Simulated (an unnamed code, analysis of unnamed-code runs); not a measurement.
# KPF6 (R-3): V_F, q = 0, part 2 of 2

Wanted: the geometry of V_F at charge 0 in KPF6 (R-3), and the states that it brings. We take a cell of 144 host atoms with 1 F taken out.

unnamed code; plane-wave PAW DFT, PBEsol; relaxation and single points of a defect supercell.

So far: The starting structure; Relaxation, PBEsol.

### Step 3. Single point

Level of this step: plane-wave PAW DFT, PBEsol; single point of a neutral defect supercell on the structure relaxed with PBEsol (unnamed code).

This run also reports how far each state near the gap is spread, and the spin density at the nuclei.

Input file q0_M1.point/input.yaml:

```yaml
crystal:
  checkpoint: "../q0_M1.relax_smeared.run"
  host: checkpoint
basis:
  ecutwfc: 420
  xc_grid: 2
hamiltonian:
  xc: pbesol
kpoints:
  mp_grid: { grid: [1, 1, 1] }
magnetization:
  spin_polarized: true
  initial_magnetization: 1
  spin_locking: { lock_magnetization: hard }
scf:
  occupations: { method: fermi_dirac, width: 0.01 }
  max_iter: 60
output:
  forces: true
  eigenvalues: true
  charged_corrections:
    epsilon: [1.88, 1.88, 1.92]
    static_epsilon: [7.64, 7.64, 5.17]
    defect_position: [0.340718, 0.566064, 0.566811]
  eigenstates: { localisation: true }
  populations: true
  efg: {}
  band_densities: [{ bands: [v1, v1] }, { bands: [c1, c1] }]
  write_density: true
  write_potential: true
  volumetric_format: npy
checkpoint:
  read: "../q0_M1.relax_smeared.run"
  write: "../q0_M1.point.run"
  compress: false
  write_wavefunctions: false
  write_every: 100000
```

Command:

```bash
> dft run input.yaml --threads 4 --pin off --max-ram 15073MiB --backend cpu --events-out ev --progress --plain --runs-dir out
```

Numbers of over 12 decimals in the logs are rounded to 6 here.

What it wrote:

```text
[...]
crystal.checkpoint: the structure is that of <dir>, a `relax` run, at its step 9: its result, under pbesol at a charge of 0 e; 143 atoms read, 0 with a starting moment; crystal.structure_sha256 for this input is
[...]
Crystal: 143 atoms, lattice volume = 1962.550 Å³
Basis set: ecut = 420 eV, 38339 PW (Γ), exchange–correlation on 180×180×192 points (8 copies of the dense FFT grid, shifted against one another)
Bands: 644, of which v1, the nominal top of the filled ones, is band 501 counted from 1 (500 counted from 0)
Symmetry: 1 space group operations
[...]
k-points: 1
[...]
Stability of the state it starts from, as read at its close in the collinear treatment: not read negative (Ritz values of 1 − χ₀K, real part plus size of imaginary part, from 1.0 to 1.3, by its mixing steps under no symmetry); [...]
Starting moments: Σ|m| = 1 μB on 143 of 143 sites; this step starts from the density that it was given
[...]
SCF iter   1: F=—  HF=-126361.683971 eV  |F-HF|=—  |Δ(HF+E_count)|=         —  Δρ=7.03e-7 (↑7.01e-7 ↓7.03e-7)  dr2=2.68e-8  dr2_m=1.78e-10  M=1.000 μB ∫|m|=1.038 μB  β_m=0.30  ethr=8.44e-12  ⟨swp⟩=4.0  Hψ=3112  notcnv=0
[...]
SCF iter   2: F=-126361.683971 eV  HF=-126361.683971 eV  |F-HF|=5.12e-9  |Δ(HF+E_count)|=  7.57e-10  Δρ=3.80e-7 (↑3.80e-7 ↓3.76e-7)  dr2=1.05e-8  dr2_m=9.91e-11  M=1.000 μB ∫|m|=1.038 μB  ethr=2.68e-12  ⟨swp⟩=8.0  Hψ=6397  notcnv=0
SCF 1 converged in 2 iterations: F = -126361.683971 eV  dr2 = 1.05e-8
[...]
SCF converged after 2 iterations
[...]
Magnetization: 1.0000 μB (501.0000 up, 500.0000 down)
Absolute magnetization: 1.0450 μB (∫|ρ↑−ρ↓|, with the PAW one-centre terms)
[...]
Per-site moments (μB) at R_I (Å): [(1.6517726511537386e-6, 1.195213), (0.000286259, 1.170297), (1.9253890739040144e-6, 1.195405), [... 140 left out ...]
Free energy (F): -126361.683971 eV
[...]
Internal energy: -126361.683971 eV  (E = F + TS)
E sigma→0 (E₀):  -126361.683971 eV
Fermi energy:    5.122099 (↑ 6.011473, ↓ 3.215263) eV
[...]
--- Forces (eV/Å), atoms counted from 1 ---
  atom   1  K      0.00029695     0.00026936     0.00004045
  atom   2  K     -0.00022125     0.00002850     0.00022981
  [... 39 atoms left out ...]
  atom  42  F      0.00144560     0.00030233    -0.00016742
  [... 4 atoms left out ...]
  atom  47  F      0.00019050    -0.00107782    -0.00046145
  [... 29 atoms left out ...]
  atom  77  K     -0.00009031     0.00010717    -0.00060772
  atom  78  K      0.00076723    -0.00013826    -0.00076531
  [... 8 atoms left out ...]
  atom  87  P     -0.00011854    -0.00024369     0.00344309
  [... 16 atoms left out ...]
  atom 104  F     -0.00066768     0.00029023    -0.00076356
  [... 4 atoms left out ...]
  atom 109  F      0.00019950    -0.00006765    -0.00019300
  [... 11 atoms left out ...]
  atom 121  F     -0.00061882     0.00009597     0.00021994
  [... 5 atoms left out ...]
  atom 127  F     -0.00028678     0.00013212     0.00072369
  [... 8 atoms left out ...]
  atom 136  F     -0.00047318     0.00005174    -0.00059151
  [... 7 atoms left out ...]
  max |Σ_I F_I| component: 7.17e-6 eV/Å
--- PAW observables at the nuclei: V_zz in 10²¹ V/m², potentials from the cell's mean, atoms counted from 1 ---
  [... 82 lines on atoms farther from the defect left out ...]
  atom  42  F  V_zz =   +16.695629   η = 0.1574   by run symmetry: allowed
            electrostatic potential = -733.798572 V   contact ρ = 3110.876616 e/Å³   contact ρ_s (e/Å³): all electrons +0.795417, valence +1.001168
  [... 8 lines on atoms farther from the defect left out ...]
  atom  47  F  V_zz =   +16.706092   η = 0.1486   by run symmetry: allowed
[...]
atom  77  K  V_zz =    +0.468117   η = 0.4680   by run symmetry: allowed
[...]
atom  78  K  V_zz =    +0.577224   η = 0.6439   by run symmetry: allowed
[...]
atom  87  P  V_zz =    -5.437471   η = 0.0206   by run symmetry: allowed
[...]
atom 104  F  V_zz =   +16.630754   η = 0.1641   by run symmetry: allowed
[...]
atom 109  F  V_zz =   +18.860256   η = 0.0737   by run symmetry: allowed
[...]
atom 121  F  V_zz =   +18.820976   η = 0.0734   by run symmetry: allowed
[...]
atom 127  F  V_zz =   +18.880973   η = 0.0950   by run symmetry: allowed
[...]
atom 136  F  V_zz =   +16.618510   η = 0.1719   by run symmetry: allowed
[...]
--- Band table (eV) ---
[...]
--- Löwdin populations: 143 sites ---
  site symbol       q [e]    m [muB]
     0      K      8.1789     0.0000
     1      K      8.1812     0.0028
  [... 39 atoms left out ...]
    41      F      7.4635     0.0726
  [... 4 atoms left out ...]
    46      F      7.4638     0.0725
  [... 29 atoms left out ...]
    76      K      8.1776     0.0063
    77      K      8.1860     0.0118
  [... 8 atoms left out ...]
    86      P      3.0792     0.6068
  [... 16 atoms left out ...]
   103      F      7.4620     0.0751
  [... 4 atoms left out ...]
   108      F      7.4601     0.0005
  [... 11 atoms left out ...]
   120      F      7.4607     0.0005
  [... 5 atoms left out ...]
   126      F      7.4573     0.0002
  [... 8 atoms left out ...]
   135      F      7.4618     0.0749
  [... 7 atoms left out ...]
  spilling = 0.008521 (of n_electrons = 1001.000000)
--- Band densities, each state counted as filled ---
  window                                       electrons  max residual (eV)  cut levels
  bands: [v1, v1]                    1.000000 + 1.000000             3.4e-5           0
  bands: [c1, c1]                    1.000000 + 1.000000             1.8e-5           0
```

Elapsed: 86 s, on 4 threads of Arm Neoverse V1, shared host; peak memory 5.7 GiB; 5.6 min of CPU time.

From eigenstates.tsv, first k-point; energies on the run's zero. The participation number counts the atoms that a state is spread over, of 143; bands count from 0.

```tsv
spin	band	energy (eV)	occupation	participation	largest share on	share
down	494	0.214	1.00	26.8	F19	0.05
down	495	0.224	1.00	12.9	F34	0.10
down	496	0.307	1.00	26.0	F42	0.08
down	497	0.361	1.00	72.8	F97	0.02
down	498	0.385	1.00	20.6	F42	0.11
down	499	0.453	1.00	68.5	F42	0.05
down	500	5.977	0.00	3.9	P87	0.45
down	501	7.785	0.00	137.1	P87	0.01
down	502	8.676	0.00	105.6	P86	0.02
down	503	8.753	0.00	89.4	P89	0.03
down	504	9.103	0.00	53.0	P14	0.06
up	495	0.223	1.00	13.0	F34	0.10
up	496	0.259	1.00	8.7	F136	0.17
up	497	0.355	1.00	62.8	F104	0.04
up	498	0.363	1.00	71.5	F27	0.02
up	499	0.444	1.00	101.5	F58	0.01
up	500	4.267	1.00	3.5	P87	0.48
up	501	7.756	0.00	138.6	P10	0.01
up	502	8.669	0.00	105.5	P86	0.02
up	503	8.743	0.00	92.0	P89	0.03
up	504	9.085	0.00	54.2	P14	0.06
up	505	9.149	0.00	44.0	P90	0.08
```

Under PBEsol at the zone centre alone, the highest filled state is spin up, spread over 4 of 143 atoms, and the lowest empty one, 1.71 eV above it, is spin down, spread over 4 of 143 atoms.

Valence electrons by atom (Löwdin), nearest atoms first, with the excess over far atoms of the same element, which can also hold differences between inequivalent host sites (the log counts sites from 0):

```tsv
atom	distance from the centre (Å)	electrons	excess
P87	1.61	3.079	0.477
F104	2.22	7.462	0.005
F136	2.23	7.462	0.005
F42	2.40	7.463	0.007
F47	2.40	7.464	0.007
F121	2.82	7.461	0.004
F109	2.84	7.460	0.003
K78	2.96	8.186	0.007
```

The largest moments in the atoms' spheres: P87 0.14, F104 0.08, F136 0.08, F42 0.08, F47 0.08, F57 0.00 μB.

Isotropic hyperfine couplings from the contact spin densities (Fermi contact term with core polarisation, no dipolar part), the largest:

```tsv
atom	isotope	distance from the centre (Å)	contact spin density (e/Å³)	A (MHz)
P87	31P	1.61	14.6	3924.5
F136	19F	2.23	0.833	519.3
F104	19F	2.22	0.830	517.4
F47	19F	2.40	0.802	500.3
F42	19F	2.40	0.795	495.9
F57	19F	3.22	0.0490	30.6
F109	19F	2.84	0.0209	13.0
F121	19F	2.82	0.0188	11.7
F111	19F	5.05	0.00877	5.5
F119	19F	4.95	0.00867	5.4
```

Spin density in the bc plane at fractional x = 0.341, through the centre, with atoms of K and P and F within 0.45 Å of it.

Ten even steps from '0' (0.00 e/Å³) to '9' (0.48 e/Å³), each cell a mean:
```
000000000000000000000000000000000000
000000000000000000000000000000000000
000000000000000000000000000000000000
000000000000000000000000000000000000
000000000000000000000000000000000000
000000000000000000000000000000000000
000000000000000000000000000000000000
000000000000000000000000000000000000
000000000000000000000000000000000000
000000000000000000000010000000000000
000000000000000000001365200000000000
000000000000000000002595100000000000
000000000000000000000121000000000000
000000000000000000000000000000000000
000000000000000000000000000000000000
000000000000000000000000000000000000
000000000000000000000000000000000000
000000000000000000000000000000000000
000000000000000000000000000000000000
000000000000000000000000000000000000
000000000000000000000000000000000000
000000000000000000000000000000000000
000000000000000000000000000000000000
000000000000000000000000000000000000
```
Columns run along b (12.7 Å), rows up along c (14.2 Å). Atoms in or near the plane, at fractional coordinates: K at (0.00, 0.42), K at (0.33, 0.08), K at (0.67, 0.25), P at (0.00, 0.17), P at (0.33, 0.33), P at (0.67, 0.00), F at (0.23, 0.40), F at (0.57, 0.07), F at (0.90, 0.23), F at (0.10, 0.10), F at (0.43, 0.27), F at (0.77, 0.44), K at (0.00, 0.92), K at (0.32, 0.58) and more.

Electrostatic potential energy in the bc plane at fractional x = 0.341, through the centre, with atoms of K and P and F within 0.45 Å of it. With pseudopotentials it is smooth inside the atoms' cores, unlike the true potential.

Ten even steps from '0' (-51 eV) to '9' (9 eV), each cell a mean:
```
568999999999999999999851014457999986
125899953479999999999987775114999851
236899841155468999999999999778999863
788999997630004899999999999999999988
999999999841015568999986567999999999
999999999987774114999852114899953479
468999999999998668999863235899831255
005899999999999999999988788999997630
025558999875578999999999999999999841
774115999731137999999999999999999987
998668999742247999999985568999999999
999999999987789999999840005899999999
568999999999999999999851014446999986
125899953489999999999987776224899851
236899831255458999999999999879999852
788999987630005899999999999999999987
999999999841015457999986568999999999
999999999987775214999841125899953489
457999999999999778999852236899831255
004899999999999999999988788999987630
014557999986568999999999999999999851
775114999851125899963489999999999987
999768999853236899831155457999999999
999999999988788999987630004899999999
```
Columns run along b (12.7 Å; values clipped at the 3rd and 97th percentile), rows up along c (14.2 Å). Atoms in or near the plane, at fractional coordinates: K at (0.00, 0.42), K at (0.33, 0.08), K at (0.67, 0.25), P at (0.00, 0.17), P at (0.33, 0.33), P at (0.67, 0.00), F at (0.23, 0.40), F at (0.57, 0.07), F at (0.90, 0.23), F at (0.10, 0.10), F at (0.43, 0.27), F at (0.77, 0.44), K at (0.00, 0.92), K at (0.32, 0.58) and more.

Valence density in the bc plane at fractional x = 0.341, through the centre, with atoms of K and P and F within 0.45 Å of it. It is the smooth field of the valence electrons, not physical close to the nuclei.

Values in units of 1e0 e/Å³, 13 rows by 16 columns, each cell a mean:
```
2.2 0.3 0.1 1.6 1.1 0.1 0.1 0.0 0.0 0.2 0.4 1.0 5.3 0.8 0.1 1.4
2.1 0.3 0.2 4.2 2.9 0.4 0.4 0.1 0.0 0.1 0.1 0.3 1.4 0.3 0.1 1.3
0.1 0.1 0.0 0.1 0.4 0.4 2.0 2.9 0.1 0.1 1.4 1.3 0.1 0.2 1.0 0.2
0.4 0.3 0.0 0.0 0.1 0.2 1.5 2.6 0.1 0.2 2.3 2.1 0.2 0.8 6.6 1.3
0.5 2.1 0.9 0.1 0.5 1.1 0.2 0.0 0.0 0.0 0.1 0.1 0.0 0.1 0.3 0.5
0.3 3.8 1.7 0.1 1.6 3.3 0.7 0.0 0.0 0.2 0.4 0.4 0.1 0.0 0.1 0.2
0.5 0.1 0.0 0.1 0.2 0.3 0.1 0.0 0.0 0.3 0.4 0.7 2.0 0.4 0.0 0.3
3.3 0.4 0.2 5.2 2.7 0.3 0.3 0.1 0.0 0.1 0.3 0.7 4.9 0.8 0.1 2.2
0.5 0.1 0.1 1.0 1.0 0.3 0.7 0.5 0.1 0.1 0.3 0.2 0.1 0.0 0.1 0.3
0.2 0.2 0.0 0.1 0.3 0.4 2.6 5.0 0.2 0.4 3.1 2.2 0.1 0.6 5.2 0.9
0.4 0.5 0.1 0.0 0.1 0.1 0.2 0.2 0.0 0.1 0.9 0.6 0.0 0.4 2.6 0.9
0.6 4.9 2.6 0.1 0.9 3.0 1.1 0.1 1.3 2.9 0.2 0.2 0.1 0.0 0.1 0.4
0.1 0.5 0.3 0.0 0.5 1.7 0.5 0.1 1.7 3.8 0.6 0.5 0.2 0.0 0.0 0.1
```
Columns run along b (12.7 Å), rows up along c (14.2 Å). Atoms in or near the plane, at fractional coordinates: K at (0.00, 0.42), K at (0.33, 0.08), K at (0.67, 0.25), P at (0.00, 0.17), P at (0.33, 0.33), P at (0.67, 0.00), F at (0.23, 0.40), F at (0.57, 0.07), F at (0.90, 0.23), F at (0.10, 0.10), F at (0.43, 0.27), F at (0.77, 0.44), K at (0.00, 0.92), K at (0.32, 0.58) and more.

From the caveats of place-levels on the PBEsol run of this state at the zone centre alone, each cut to its opening words:

- charge 0 (1 μB): its only k-point is the zone centre, where a defect's energies can be off by tenths of an eV or more

### Step 4. Results

```json
{
 "charge": "0",
 "total moment": "1.00 μB, locked in the input",
 "energy gained in the first finished relaxation of this state as set up": "3.09 eV, from the randomly displaced start",
 "largest displacement from the ideal sites": "0.15 Å",
 "atoms nearest to the centre": "P 1.61, F 2.22, F 2.23, F 2.40, F 2.40, F 2.82, F 2.84 Å",
 "highest filled state at the first k-point": "spin up, spread over 4 of 143 atoms",
 "lowest empty state at the first k-point": "1.71 eV above it, spin down, spread over 4 of 143 atoms",
 "largest contact hyperfine coupling": "3925 MHz (31P, P87)"
}
```

In words: At charge 0 the cell relaxes by 3.09 eV from its start (a figure that depends in part on that start) in its first finished relaxation; after the last one (PBEsol) atoms stand up to 0.15 Å from the ideal sites; at the first k-point the highest filled state is spread over 4 of 143 atoms and the lowest empty one lies 1.71 eV above it. place-levels (PBEsol) holds charge 0 at 1 μB. The energy fell by 3.086 eV from the randomly displaced start; against the sites as typed, K77 ends farthest off, by 0.15 Å. Keep in mind: sampling at the zone centre alone can move energies of charged and open-shell states by tenths of an eV or more in cells of this size; PBEsol makes the gap too small and tends to spread out bound carriers.

[Logs are printed without paths, hosts, clocks, repeated set-up lines and the standing remarks that a program may print on its own settings, such as how far it seeks lower states.]

[Hosts, paths, dates, database ids (printed as entryN), source tags and the programs' standing remarks are cut or masked in the printed files.]

[A defect's name tells the site on which it was built; relaxed atoms can leave that site.]

[For some hosts the program warned that the k-mesh of the response run may be too coarse for force constants and the static dielectric constant; such warnings are not shown here.]
